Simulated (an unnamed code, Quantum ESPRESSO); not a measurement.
# Aluminum: heat capacity C_V against temperature, fitted and tested on a withheld row

System: Aluminum, 1 Al in the cell, space group Fm-3m. Cell as run: a = 2.852, b = 2.852, c = 2.852 Å, angles 60.0, 60.0, 60.0°, 1 atoms.

Method: DFT PBE, scalar-relativistic, plane waves, PseudoDojo norm-conserving pseudopotentials (Quantum ESPRESSO 7.5). Settings shared by all rows: cutoff 32 Ry, 16×16×16 k-mesh, Marzari-Vanderbilt occupations, smearing width 0.02 Ry, 4×4×4 q-mesh, acoustic sum rule “crystal”, DOS mesh 19×19×19. λ is 0.40 by Gaussian broadening on the dense mesh and 0.43 by the unnamed code's sums without a broadening; neither is converged in the meshes. These are harmonic frequencies at zero temperature: anharmonic shifts and linewidths and thermal expansion are left out. The relaxation ran at 32 Ry, under the 40 Ry recommended for these files; the stress of so short a basis can leave the cell about one per cent too small. The cutoff lies under the value recommended for these files.

Harmonic thermodynamic functions per atom, summed over the density of states scaled to three modes an atom; melting is ignored.

Results; the value marked ? is withheld:

```csv
temperature (K),heat capacity C_V (J/mol-atom/K)
0,0.00
50,3.52
100,12.54
200,20.48
300,22.79
400,23.70
500,24.13
600,24.38
700,?
800,24.62
900,24.69
1000,24.74
```

**Question.** Choose a law, fit it, and give the withheld heat capacity C_V (temperature = 700 K).

**Law.** At high temperature the harmonic heat capacity approaches 3R as C_V = 3R (1 − Θ²/20T² + b/T⁴), a parabola in 1/T², with Θ the second-moment Debye temperature. Only rows above 0.85 × 3R are used. In symbols, C_V = c0 + c1 w + c2 w², w = 10⁴/T², with heat capacity C_V in J/mol-atom/K.

**Fit.** Least squares on 7 rows gives c0 = 24.9432, c1 = -20.6784 and c2 = 11.7422.

```csv
temperature (K),w,computed,fit,computed − fit
300,0.11111,22.79,22.791,-0.001
400,0.0625,23.70,23.697,0.003
500,0.04,24.13,24.135,-0.005
600,0.027778,24.38,24.378,0.002
800,0.015625,24.62,24.623,-0.003
900,0.012346,24.69,24.690,0.000
1000,0.01,24.74,24.738,0.002
```

The intercept, 24.94, stands against 3R = 24.94 J/(mol K). From the linear term, Θ = √(−20 × 10⁴ c1 / c0) = 407 K.

**Prediction.** At temperature = 700 K, w = 0.020408, so the law predicts 24.526 J/mol-atom/K. The computed value is 24.52 J/mol-atom/K, within one unit of its last digit of the prediction. The row lies between fitted rows, so this is an interpolation. The miss is of the size of the rounding of the printed values.

Measured cost of this study's runs, whether or not they are used above (PBE, Al, 1 atom, k-mesh 16×16×16, cutoff 32 Ry, q-mesh 4×4×4), on shared hosts:

| program | run | hardware | wall time |
| --- | --- | --- | --- |
| Quantum ESPRESSO's ph.x | phonons by linear response | 4 MPI ranks of Arm Neoverse N1 | 5.5 min |
| Quantum ESPRESSO's matdyn.x | phonon density of states, Eliashberg function | 1 thread of Arm Neoverse N1 | 23 s |

Each time is that of one step. Some steps read the files of earlier runs, which need not all be listed here.

[Host names and launcher messages were left out of these logs when they were recorded.]

[Logs are printed without paths, hosts, clocks, repeated set-up lines and the standing remarks that a program may print on its own settings, such as how far it seeks lower states.]

[Hosts, paths, dates, database ids (printed as entryN), source tags and the programs' standing remarks are cut or masked in the printed files.]
